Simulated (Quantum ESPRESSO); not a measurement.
Computed results, one entry a study.

```json
{"subject": "Li2O (Fm-3m): zone-centre phonons", "lattice_ang": [[-2.2498, 0.0, 2.2498], [0.0, 2.2498, 2.2498], [-2.2498, 2.2498, 0.0]], "atoms": [["Li", 0.75, 0.75, 0.75], ["Li", 0.25, 0.25, 0.25], ["O", 0.0, 0.0, 0.0]], "method": "DFT LDA, scalar-relativistic, plane waves, GBRV ultrasoft pseudopotentials", "program": "Quantum ESPRESSO 7.5", "settings_of_one_run": "cutoff 55 Ry, 8×8×8 k-mesh, fixed occupations, response threshold 1.00e-18, field response on, q point (0, 0, 0)", "notes": "These are harmonic frequencies at zero temperature: anharmonic shifts and linewidths and thermal expansion are left out.", "results": {"space_group_after_relaxation": "Fm-3m", "volume_per_atom": "7.59 Å³", "gap_on_the_k_mesh": "4.96 eV", "highest_optical_zone_centre_mode_no_lo_to_term": "561.3 cm⁻¹", "lowest_optical_zone_centre_mode": "480.1 cm⁻¹", "highest_mode_moved_by_the_lo_to_term": "738.5 cm⁻¹", "mean_high_frequency_dielectric_constant": "2.91", "largest_born_charge_in_size_third_of_the_trace": "1.78 e", "mean_static_dielectric_constant": "6.88", "imaginary_optical_modes_at_the_zone_centre_no_q_mesh_in_this_session": "none"}}
```

Measured cost of this study's runs, whether or not they are used above (LDA, Li2O, 3 atoms), on shared hosts:

| program | run | k-mesh | cutoff | hardware | runs | wall time |
| --- | --- | --- | --- | --- | --- | --- |
| Quantum ESPRESSO's pw.x | SCF | 6×6×6 | 55 Ry | 4 MPI ranks of Intel Xeon at 2.60GHz (Ice Lake) | 1 | 2.2 s |
| Quantum ESPRESSO's pw.x | cell relaxation | 8×8×8 | 66 Ry | 4 MPI ranks of Intel Xeon at 2.60GHz (Ice Lake) | 1 | 11 s |
| Quantum ESPRESSO's pw.x | SCF | 8×8×8 | 55 Ry | 4 MPI ranks of Intel Xeon at 2.60GHz (Ice Lake) | 5 | 3 to 3.9 s each |
| Quantum ESPRESSO's ph.x | phonons by linear response | 8×8×8 | 55 Ry | 4 MPI ranks of Intel Xeon at 2.60GHz (Ice Lake) | 5 | 32 to 38 s each |
| Quantum ESPRESSO's dynmat.x | zone-centre modes, IR and Raman | 8×8×8 | 55 Ry | 1 thread of Intel Xeon at 2.60GHz (Ice Lake) | 2 | 0.6 to 0.61 s each |

Each time is that of one step. Some steps read the files of earlier runs, which need not all be listed here.

[Host names and launcher messages were left out of these logs when they were recorded.]

[Logs are printed without paths, hosts, clocks, repeated set-up lines and the standing remarks that a program may print on its own settings, such as how far it seeks lower states.]

[Hosts, paths, dates, database ids (printed as entryN), source tags and the programs' standing remarks are cut or masked in the printed files.]
